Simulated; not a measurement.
In doubt: masses and optical values from hybrid runs of this build are listed as unsure (in some of the runs), which bears on the screening that GW takes from such a start.

Consider HfNCl (layers cut from the bulk crystal).

The cell holds 6 atoms: 2 Cl, 2 Hf and 2 N. Cell: a = 3.575 Å, b = 3.575 Å, c = 35.700 Å, α = 90.0°, β = 90.0°, γ = 120.0°. It derives from HfNCl. Vacuum lies along c.

```xyz
6
Lattice="3.5746 0.0000 0.0000 -1.7873 3.0957 0.0000 0.0000 0.0000 35.7000" Properties=species:S:1:pos:R:3
Cl    1.4759    1.2116   14.7300
Hf    3.2632    0.1798   16.5433
N    -0.3114    2.2435   16.9906
N     3.2632    0.1798   18.7094
Hf   -0.3114    2.2435   19.1567
Cl    1.4759    1.2116   20.9700
```

The structure was relaxed with PBE-D3(BJ). The runs that relaxed it are not among those shown. Spin-orbit coupling is left out unless a run names it.

Gaps computed with an electronic-structure code without a self-energy: HSE06 3.38 eV, r2SCAN 2.66 eV and PBE0 4.11 eV.

**Question.** Estimate the G0W0@HSE06 gap with 6×6×1 mesh, 218 empty bands, screening to 39 eV, PAW set soft_1 files.

About 4.19 eV: on its mesh the run moves the gap from 3.38 eV by +0.81 eV. Among the scalar-relativistic levels given, PBE0 is nearest (−0.08 eV). Bands and cutoff are finite, so the gap is not at the basis limit. The miss can reach some tenths of an eV and take either sign; the mesh is an error of its own. Mesh or cutoff lie under what a gap needs, so these runs test behaviour and cost; their gaps are not to be quoted. The mesh in the plane is coarse for a sheet; gap and any exciton binding can still move on denser ones. The many-body steps are scalar-relativistic: spin-orbit coupling is not in them.

Measured cost of this study's runs, whether or not they are used above (HfNCl, 6 atoms), all on 4 threads of Arm Neoverse V2, shared host:

| run | level | k-mesh | cutoff | empty bands | screening cutoff | frequencies | wall time |
| --- | --- | --- | --- | --- | --- | --- | --- |
| SCF and bands | HSE06 | 6×6×1 | 420 eV | – | – | – | 1.9 min |
| SCF and bands | r2SCAN | 9×9×1 | 500 eV | – | – | – | 14 s |
| G0W0 | HSE06 | 6×6×1 | 420 eV | 218 | 39 eV | contour deformation | 5.9 min |
| SCF and bands | PBE0 | 6×6×1 | 420 eV | – | – | – | 2 min |

[Paths, hosts, dates, memory and timing lines, banners, echoed tables and standing remarks are left out of the program output.]

[Logs are printed without paths, hosts, clocks, repeated set-up lines and the standing remarks that a program may print on its own settings, such as how far it seeks lower states.]

[Runs of the session that timed out or met a known fault of the program may be left out.]

[Cells called generated may have been cut or substituted from an entry of the Crystallography Open Database or the Materials Project.]

[Hosts, paths, dates, database ids (printed as entryN), source tags and the programs' standing remarks are cut or masked in the printed files.]
